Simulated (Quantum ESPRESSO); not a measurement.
# GaP: band edges against volume

How do the gap and the masses of GaP follow its volume? The cell was relaxed beforehand at this level; its volume lies 3.1 % over that of the starting entry.

Calculated with Quantum ESPRESSO 7.5; DFT PBE, scalar-relativistic, plane waves, PseudoDojo norm-conserving pseudopotentials, table sr-pbe-0.4.1-standard.

This is a report of a sequence of runs, with most program output left out.

**1. The starting structure**

The structure is cubic, space group F-43m (No. 216). Conventional cell: a = 5.507 Å, b = 5.507 Å, c = 5.507 Å, α = 90.00°, β = 90.00°, γ = 90.00°. Nearest to Ga lie 4 P at 2.38 Å. P has 4 Ga at 2.38 Å nearest. Farther neighbours are not listed.

As a file:

```cif
data_structure
_symmetry_space_group_name_H-M 'F-43m'
_symmetry_Int_Tables_number 216
_cell_length_a 5.5067
_cell_length_b 5.5067
_cell_length_c 5.5067
_cell_angle_alpha 90.000
_cell_angle_beta 90.000
_cell_angle_gamma 90.000
_cell_volume 166.98
loop_
_atom_site_label
_atom_site_type_symbol
_atom_site_symmetry_multiplicity
_atom_site_Wyckoff_symbol
_atom_site_fract_x
_atom_site_fract_y
_atom_site_fract_z
_atom_site_occupancy
Ga1 Ga 4 a 0.00000 0.00000 0.00000 1
P1 P 4 c 0.25000 0.25000 0.25000 1
```

**2. Ground state**

The ground state of the cell from which the strained cells are made.

File scf.in:

```
 &control
    calculation='scf',
    prefix='x',
    outdir='./tmp',
    pseudo_dir='./pseudo',
    tprnfor=.true.,
    tstress=.true.,
 /
 &system
    ibrav=0,
    nat=2,
    ntyp=2,
    ecutwfc=80.0,
    occupations='fixed',
    nbnd=11,
 /
 &electrons
    conv_thr=1.0d-12,
    mixing_beta=0.7,
    electron_maxstep=100,
 /
ATOMIC_SPECIES
 Ga     69.7230  Ga.upf
 P      30.9738  P.upf
CELL_PARAMETERS angstrom
     0.000000000    2.753340216    2.753340216
     2.753340216    0.000000000    2.753340216
     2.753340216    2.753340216    0.000000000
ATOMIC_POSITIONS crystal
 Ga     0.000000000   0.000000000   0.000000000
 P      0.750000000   0.750000000   0.750000000
K_POINTS automatic
 8 8 8 0 0 0
```

Launch:

```
> OMP_NUM_THREADS=1 mpirun -n 4 pw.x -nk 4 -in scf.in > scf.out
```

Elapsed: 7.2 s, on 4 MPI ranks of Arm Neoverse V2, shared host; peak memory 0.08 GiB; 28 s of CPU time.

This step gave:

* free energy: -2270.2195 eV
* energy per atom: -1135.1098 eV
* volume per atom: 20.87 Å³
* pressure: 0.04300 GPa
* gap on the ground-state mesh: 1.566 eV

At this level the gap is 1.57 eV on the k-mesh of the self-consistent run, which can miss the band edges.

**3. Cell, V/V0 = 1**

The unstrained member of the series.

Edit scf.in of step 2 so:

```diff
@@ -13,7 +13,8 @@
     ecutwfc=80.0,
-    occupations='fixed',
-    nbnd=11,
+    occupations='smearing',
+    smearing='gaussian',
+    degauss=0.001,
  /
  &electrons
-    conv_thr=1.0d-12,
+    conv_thr=1.0d-10,
     mixing_beta=0.7,
```

Wall time 7.1 s (4 MPI ranks); peak memory 0.08 GiB.

The pressure is 0.04 GPa.

The run ends at a pressure of 0.04 GPa.

**4. Band edges, V/V0 = 1**

Central differences along 13 directions give the curvature at each extremum. Two step lengths are used, which the caption names.

File bands.in:

```
 &control
  verbosity = 'high'
    calculation='bands',
    prefix='x',
    outdir='./tmp',
    pseudo_dir='./pseudo',
 /
 &system
  nbnd = 17
    ibrav=0,
    nat=2,
    ntyp=2,
    ecutwfc=80.0,
    occupations='smearing',
    smearing='gaussian',
    degauss=0.001,
 /
 &electrons
  diago_full_acc = .true.
  diago_thr_init = 1.0d-9
    conv_thr=1.0d-10,
    mixing_beta=0.7,
    electron_maxstep=100,
 /
ATOMIC_SPECIES
 Ga     69.7230  Ga.upf
 P      30.9738  P.upf
CELL_PARAMETERS angstrom
     0.000000000    2.753340216    2.753340216
     2.753340216    0.000000000    2.753340216
     2.753340216    2.753340216    0.000000000
ATOMIC_POSITIONS crystal
 Ga     0.000000000   0.000000000   0.000000000
 P      0.750000000   0.750000000   0.750000000
K_POINTS crystal
 212
   0.000000000  0.000000000  0.000000000 1
   0.000000000  0.003505662  0.003505662 1
   0.003505662  0.000000000  0.003505662 1
   0.003505662  0.003505662  0.000000000 1
   0.002478877  0.002478877  0.004957754 1
  -0.002478877  0.002478877  0.000000000 1
   0.002478877  0.004957754  0.002478877 1
  -0.002478877  0.000000000  0.002478877 1
      [... 204 more points cut here ...]
```

Launch:

```
> OMP_NUM_THREADS=1 mpirun -n 4 pw.x -nk 4 -in bands.in > bands.out
```

Run time: 34 s. Hardware: 4 MPI ranks; peak memory 0.08 GiB; 2.3 min of CPU time.

Principal masses from central differences at 0.008 and 0.03 1/Å; none where several bands meet, where no mass tensor could be fitted or where the gap at the point is too small for a parabola; 0.04 and 0.08 1/Å away from Γ, extrapolated to zero step, since the plane-wave count jumps with k. Band extrema:

```
      band     point  k1      k2      k3  valleys in the zone  degeneracy  E - E_VBM (eV)  direct gap there (eV)  m1 (m_e)  m2 (m_e)  m3 (m_e)  DOS mass of one valley (m_e)  conductivity mass (m_e)  non-parabolicity (1/eV)
conduction         Γ   0       0       0                    1           1           1.566                  1.566    0.0997    0.0997    0.0997                        0.0997                   0.0997                     0.84
conduction         L   0       0     0.5                    4           1           1.578                   2.65     0.134     0.134      1.79                         0.317                    0.193                        -
conduction  Γ-X 0.85   0  0.4235  0.4235                    6           1           1.644                  4.124     0.232     0.232      1.01                         0.379                    0.312                        -
   valence         Γ   0       0       0                    1           3               0                  1.566         -         -         -                             -                        -                        -
```

The gap is 1.566 eV. Spin–orbit coupling, left out, would remix the top valence bands.

**5. Cell, V/V0 = 0.98**

The volume is imposed; shape and ions relax where symmetry leaves them free.

The cell differs from the one that the last finished run ended in (a 3.894 → 3.868 Å, b 3.894 → 3.868 Å, c 3.894 → 3.868 Å).

Edit scf.in of step 3 so:

```diff
@@ -26,5 +26,5 @@
 CELL_PARAMETERS angstrom
-     0.000000000    2.753340216    2.753340216
-     2.753340216    0.000000000    2.753340216
-     2.753340216    2.753340216    0.000000000
+     0.000000000    2.734860866    2.734860866
+     2.734860866    0.000000000    2.734860866
+     2.734860866    2.734860866    0.000000000
 ATOMIC_POSITIONS crystal
```

Launch:

```
> OMP_NUM_THREADS=1 mpirun -n 4 pw.x -nk 4 -in scf.in > scf.out
```

Elapsed: 6.5 s, on 4 MPI ranks; peak memory 0.2 GiB.

The pressure is 1.67 GPa.

The run ends at a pressure of 1.67 GPa.

**6. Band edges, V/V0 = 0.98**

File bands.in:

```
 &control
  verbosity = 'high'
    calculation='bands',
    prefix='x',
    outdir='./tmp',
    pseudo_dir='./pseudo',
 /
 &system
  nbnd = 17
    ibrav=0,
    nat=2,
    ntyp=2,
    ecutwfc=80.0,
    occupations='smearing',
    smearing='gaussian',
    degauss=0.001,
 /
 &electrons
  diago_full_acc = .true.
  diago_thr_init = 1.0d-9
    conv_thr=1.0d-10,
    mixing_beta=0.7,
    electron_maxstep=100,
 /
ATOMIC_SPECIES
 Ga     69.7230  Ga.upf
 P      30.9738  P.upf
CELL_PARAMETERS angstrom
     0.000000000    2.734860866    2.734860866
     2.734860866    0.000000000    2.734860866
     2.734860866    2.734860866    0.000000000
ATOMIC_POSITIONS crystal
 Ga     0.000000000   0.000000000   0.000000000
 P      0.750000000   0.750000000   0.750000000
K_POINTS crystal
 212
   0.000000000  0.000000000  0.000000000 1
   0.000000000  0.003482133  0.003482133 1
   0.003482133  0.000000000  0.003482133 1
   0.003482133  0.003482133  0.000000000 1
   0.002462240  0.002462240  0.004924480 1
  -0.002462240  0.002462240  0.000000000 1
   0.002462240  0.004924480  0.002462240 1
  -0.002462240  0.000000000  0.002462240 1
      [... 204 more points cut here ...]
```

Launch:

```
> OMP_NUM_THREADS=1 mpirun -n 4 pw.x -nk 4 -in bands.in > bands.out
```

Run time: 34 s. Hardware: 4 MPI ranks; peak memory 0.2 GiB.

Principal masses from central differences at 0.008 and 0.03 1/Å; none where several bands meet, where no mass tensor could be fitted or where the gap at the point is too small for a parabola; 0.04 and 0.08 1/Å away from Γ, extrapolated to zero step, since the plane-wave count jumps with k. Band extrema:

```
      band     point  k1      k2      k3  valleys in the zone  degeneracy  E - E_VBM (eV)  direct gap there (eV)  m1 (m_e)  m2 (m_e)  m3 (m_e)  DOS mass of one valley (m_e)  conductivity mass (m_e)  non-parabolicity (1/eV)
conduction         Γ   0       0       0                    1           1           1.731                  1.731     0.108     0.108     0.108                         0.108                    0.108                     0.81
conduction         L   0     0.5       0                    4           1           1.639                   2.74     0.135     0.135       1.8                          0.32                    0.195                        -
conduction  Γ-X 0.85   0  0.4254  0.4254                    6           1           1.611                  4.163      0.23      0.23      1.03                          0.38                    0.311                        -
   valence         Γ   0       0       0                    1           3               0                  1.731         -         -         -                             -                        -                        -
```

The gap is 1.611 eV, +46 meV against the first member of the series.

**7. Cell, V/V0 = 1.02**

The cell differs from the one that the last finished run ended in (a 3.868 → 3.920 Å, b 3.868 → 3.920 Å, c 3.868 → 3.920 Å).

Edit scf.in of step 5 so:

```diff
@@ -26,5 +26,5 @@
 CELL_PARAMETERS angstrom
-     0.000000000    2.734860866    2.734860866
-     2.734860866    0.000000000    2.734860866
-     2.734860866    2.734860866    0.000000000
+     0.000000000    2.771574789    2.771574789
+     2.771574789    0.000000000    2.771574789
+     2.771574789    2.771574789    0.000000000
 ATOMIC_POSITIONS crystal
```

Launch:

```
> OMP_NUM_THREADS=1 mpirun -n 4 pw.x -nk 4 -in scf.in > scf.out
```

It took 7.1 s on 4 MPI ranks; peak memory 0.21 GiB.

The pressure is -1.41 GPa.

The run ends at a pressure of -1.41 GPa.

**8. Band edges, V/V0 = 1.02**

File bands.in:

```
 &control
  verbosity = 'high'
    calculation='bands',
    prefix='x',
    outdir='./tmp',
    pseudo_dir='./pseudo',
 /
 &system
  nbnd = 17
    ibrav=0,
    nat=2,
    ntyp=2,
    ecutwfc=80.0,
    occupations='smearing',
    smearing='gaussian',
    degauss=0.001,
 /
 &electrons
  diago_full_acc = .true.
  diago_thr_init = 1.0d-9
    conv_thr=1.0d-10,
    mixing_beta=0.7,
    electron_maxstep=100,
 /
ATOMIC_SPECIES
 Ga     69.7230  Ga.upf
 P      30.9738  P.upf
CELL_PARAMETERS angstrom
     0.000000000    2.771574789    2.771574789
     2.771574789    0.000000000    2.771574789
     2.771574789    2.771574789    0.000000000
ATOMIC_POSITIONS crystal
 Ga     0.000000000   0.000000000   0.000000000
 P      0.750000000   0.750000000   0.750000000
K_POINTS crystal
 212
   0.000000000  0.000000000  0.000000000 1
   0.000000000  0.003528879  0.003528879 1
   0.003528879  0.000000000  0.003528879 1
   0.003528879  0.003528879  0.000000000 1
   0.002495294  0.002495294  0.004990588 1
  -0.002495294  0.002495294  0.000000000 1
   0.002495294  0.004990588  0.002495294 1
  -0.002495294  0.000000000  0.002495294 1
      [... 204 more points cut here ...]
```

Launch:

```
> OMP_NUM_THREADS=1 mpirun -n 4 pw.x -nk 4 -in bands.in > bands.out
```

Elapsed: 35 s, on 4 MPI ranks; peak memory 0.21 GiB; 2.3 min of CPU time.

Principal masses from central differences at 0.008 and 0.03 1/Å; none where several bands meet, where no mass tensor could be fitted or where the gap at the point is too small for a parabola; 0.04 and 0.08 1/Å away from Γ, extrapolated to zero step, since the plane-wave count jumps with k. Band extrema:

```
      band     point  k1      k2      k3  valleys in the zone  degeneracy  E - E_VBM (eV)  direct gap there (eV)  m1 (m_e)  m2 (m_e)  m3 (m_e)  DOS mass of one valley (m_e)  conductivity mass (m_e)  non-parabolicity (1/eV)
conduction         Γ   0       0       0                    1           1           1.406                  1.406    0.0911    0.0911    0.0911                        0.0911                   0.0911                     0.89
conduction         L   0     0.5       0                    4           1           1.518                  2.563     0.132     0.132      1.79                         0.315                    0.192                        -
conduction  Γ-X 0.85   0  0.4226  0.4226                    6           1           1.673                  4.088     0.234     0.234      0.99                         0.379                    0.314                        -
   valence         Γ   0       0       0                    1           3               0                  1.406         -         -         -                             -                        -                        -
```

The gap is 1.406 eV, -160 meV against the first member of the series.

**9. Cell, V/V0 = 0.96**

The cell differs from the one that the last finished run ended in (a 3.920 → 3.841 Å, b 3.920 → 3.841 Å, c 3.920 → 3.841 Å).

Edit scf.in of step 7 so:

```diff
@@ -26,5 +26,5 @@
 CELL_PARAMETERS angstrom
-     0.000000000    2.771574789    2.771574789
-     2.771574789    0.000000000    2.771574789
-     2.771574789    2.771574789    0.000000000
+     0.000000000    2.716128354    2.716128354
+     2.716128354    0.000000000    2.716128354
+     2.716128354    2.716128354    0.000000000
 ATOMIC_POSITIONS crystal
```

Launch:

```
> OMP_NUM_THREADS=1 mpirun -n 4 pw.x -nk 4 -in scf.in > scf.out
```

Run time: 6.4 s. Hardware: 4 MPI ranks; peak memory 0.21 GiB; 25 s of CPU time.

The pressure is 3.49 GPa.

The run ends at a pressure of 3.49 GPa.

**10. Band edges, V/V0 = 0.96**

File bands.in:

```
 &control
  verbosity = 'high'
    calculation='bands',
    prefix='x',
    outdir='./tmp',
    pseudo_dir='./pseudo',
 /
 &system
  nbnd = 17
    ibrav=0,
    nat=2,
    ntyp=2,
    ecutwfc=80.0,
    occupations='smearing',
    smearing='gaussian',
    degauss=0.001,
 /
 &electrons
  diago_full_acc = .true.
  diago_thr_init = 1.0d-9
    conv_thr=1.0d-10,
    mixing_beta=0.7,
    electron_maxstep=100,
 /
ATOMIC_SPECIES
 Ga     69.7230  Ga.upf
 P      30.9738  P.upf
CELL_PARAMETERS angstrom
     0.000000000    2.716128354    2.716128354
     2.716128354    0.000000000    2.716128354
     2.716128354    2.716128354    0.000000000
ATOMIC_POSITIONS crystal
 Ga     0.000000000   0.000000000   0.000000000
 P      0.750000000   0.750000000   0.750000000
K_POINTS crystal
 212
   0.000000000  0.000000000  0.000000000 1
   0.000000000  0.003458282  0.003458282 1
   0.003458282  0.000000000  0.003458282 1
   0.003458282  0.003458282  0.000000000 1
   0.002445375  0.002445375  0.004890749 1
  -0.002445375  0.002445375  0.000000000 1
   0.002445375  0.004890749  0.002445375 1
  -0.002445375  0.000000000  0.002445375 1
      [... 204 more points cut here ...]
```

Launch:

```
> OMP_NUM_THREADS=1 mpirun -n 4 pw.x -nk 4 -in bands.in > bands.out
```

Elapsed: 32 s, on 4 MPI ranks; peak memory 0.21 GiB.

Principal masses from central differences at 0.008 and 0.03 1/Å; none where several bands meet, where no mass tensor could be fitted or where the gap at the point is too small for a parabola; 0.04 and 0.08 1/Å away from Γ, extrapolated to zero step, since the plane-wave count jumps with k. Band extrema:

```
      band     point  k1      k2      k3  valleys in the zone  degeneracy  E - E_VBM (eV)  direct gap there (eV)  m1 (m_e)  m2 (m_e)  m3 (m_e)  DOS mass of one valley (m_e)  conductivity mass (m_e)  non-parabolicity (1/eV)
conduction         Γ   0       0       0                    1           1           1.902                  1.902     0.117     0.117     0.117                         0.117                    0.117                     0.79
conduction         L   0     0.5       0                    4           1           1.702                  2.833     0.136     0.136      1.81                         0.323                    0.197                        -
conduction  Γ-X 0.85   0  0.4266  0.4266                    6           1           1.576                  4.201     0.229     0.229      1.06                         0.381                    0.309                        -
   valence         Γ   0       0       0                    1           3               0                  1.902         -         -         -                             -                        -                        -
```

The gap is 1.576 eV, +10 meV against the first member of the series.

**11. Cell, V/V0 = 1.04**

The cell differs from the one that the last finished run ended in (a 3.841 → 3.945 Å, b 3.841 → 3.945 Å, c 3.841 → 3.945 Å).

Edit scf.in of step 9 so:

```diff
@@ -26,5 +26,5 @@
 CELL_PARAMETERS angstrom
-     0.000000000    2.716128354    2.716128354
-     2.716128354    0.000000000    2.716128354
-     2.716128354    2.716128354    0.000000000
+     0.000000000    2.789572532    2.789572532
+     2.789572532    0.000000000    2.789572532
+     2.789572532    2.789572532    0.000000000
 ATOMIC_POSITIONS crystal
```

Launch:

```
> OMP_NUM_THREADS=1 mpirun -n 4 pw.x -nk 4 -in scf.in > scf.out
```

Wall time 7.1 s (4 MPI ranks); peak memory 0.21 GiB; 28 s of CPU time.

The pressure is -2.72 GPa.

The run ends at a pressure of -2.72 GPa.

**12. Band edges, V/V0 = 1.04**

File bands.in:

```
 &control
  verbosity = 'high'
    calculation='bands',
    prefix='x',
    outdir='./tmp',
    pseudo_dir='./pseudo',
 /
 &system
  nbnd = 17
    ibrav=0,
    nat=2,
    ntyp=2,
    ecutwfc=80.0,
    occupations='smearing',
    smearing='gaussian',
    degauss=0.001,
 /
 &electrons
  diago_full_acc = .true.
  diago_thr_init = 1.0d-9
    conv_thr=1.0d-10,
    mixing_beta=0.7,
    electron_maxstep=100,
 /
ATOMIC_SPECIES
 Ga     69.7230  Ga.upf
 P      30.9738  P.upf
CELL_PARAMETERS angstrom
     0.000000000    2.789572532    2.789572532
     2.789572532    0.000000000    2.789572532
     2.789572532    2.789572532    0.000000000
ATOMIC_POSITIONS crystal
 Ga     0.000000000   0.000000000   0.000000000
 P      0.750000000   0.750000000   0.750000000
K_POINTS crystal
 212
   0.000000000  0.000000000  0.000000000 1
   0.000000000  0.003551794  0.003551794 1
   0.003551794  0.000000000  0.003551794 1
   0.003551794  0.003551794  0.000000000 1
   0.002511498  0.002511498  0.005022995 1
  -0.002511498  0.002511498  0.000000000 1
   0.002511498  0.005022995  0.002511498 1
  -0.002511498  0.000000000  0.002511498 1
      [... 204 more points cut here ...]
```

Launch:

```
> OMP_NUM_THREADS=1 mpirun -n 4 pw.x -nk 4 -in bands.in > bands.out
```

Run time: 35 s. Hardware: 4 MPI ranks; peak memory 0.21 GiB.

Principal masses from central differences at 0.008 and 0.03 1/Å; none where several bands meet, where no mass tensor could be fitted or where the gap at the point is too small for a parabola; 0.04 and 0.08 1/Å away from Γ, extrapolated to zero step, since the plane-wave count jumps with k. Band extrema:

```
      band     point  k1      k2      k3  valleys in the zone  degeneracy  E - E_VBM (eV)  direct gap there (eV)  m1 (m_e)  m2 (m_e)  m3 (m_e)  DOS mass of one valley (m_e)  conductivity mass (m_e)  non-parabolicity (1/eV)
conduction         Γ   0       0       0                    1           1            1.25                   1.25    0.0825    0.0825    0.0825                        0.0825                   0.0825                     0.96
conduction         L   0     0.5       0                    4           1            1.46                  2.479     0.131     0.131      1.78                         0.313                     0.19                        -
conduction  Γ-X 0.84   0  0.4215  0.4215                    6           1           1.699                  4.051     0.236     0.236     0.977                         0.379                    0.316                        -
   valence         Γ   0       0       0                    1           3               0                   1.25         -         -         -                             -                        -                        -
```

The gap is 1.250 eV, -316 meV against the first member of the series.

**13. Cell, V/V0 = 0.94**

The cell differs from the one that the last finished run ended in (a 3.945 → 3.814 Å, b 3.945 → 3.814 Å, c 3.945 → 3.814 Å).

Edit scf.in of step 11 so:

```diff
@@ -26,5 +26,5 @@
 CELL_PARAMETERS angstrom
-     0.000000000    2.789572532    2.789572532
-     2.789572532    0.000000000    2.789572532
-     2.789572532    2.789572532    0.000000000
+     0.000000000    2.697133828    2.697133828
+     2.697133828    0.000000000    2.697133828
+     2.697133828    2.697133828    0.000000000
 ATOMIC_POSITIONS crystal
```

Launch:

```
> OMP_NUM_THREADS=1 mpirun -n 4 pw.x -nk 4 -in scf.in > scf.out
```

It took 6.3 s on 4 MPI ranks; peak memory 0.21 GiB.

The pressure is 5.51 GPa.

The run ends at a pressure of 5.51 GPa.

(Continued in part 2 of 2.)

[Launcher and loader lines and one remark on files are left out of these logs.]

[Logs are printed without paths, hosts, clocks, repeated set-up lines and the standing remarks that a program may print on its own settings, such as how far it seeks lower states.]

[Hosts, paths, dates, database ids (printed as entryN), source tags and the programs' standing remarks are cut or masked in the printed files.]
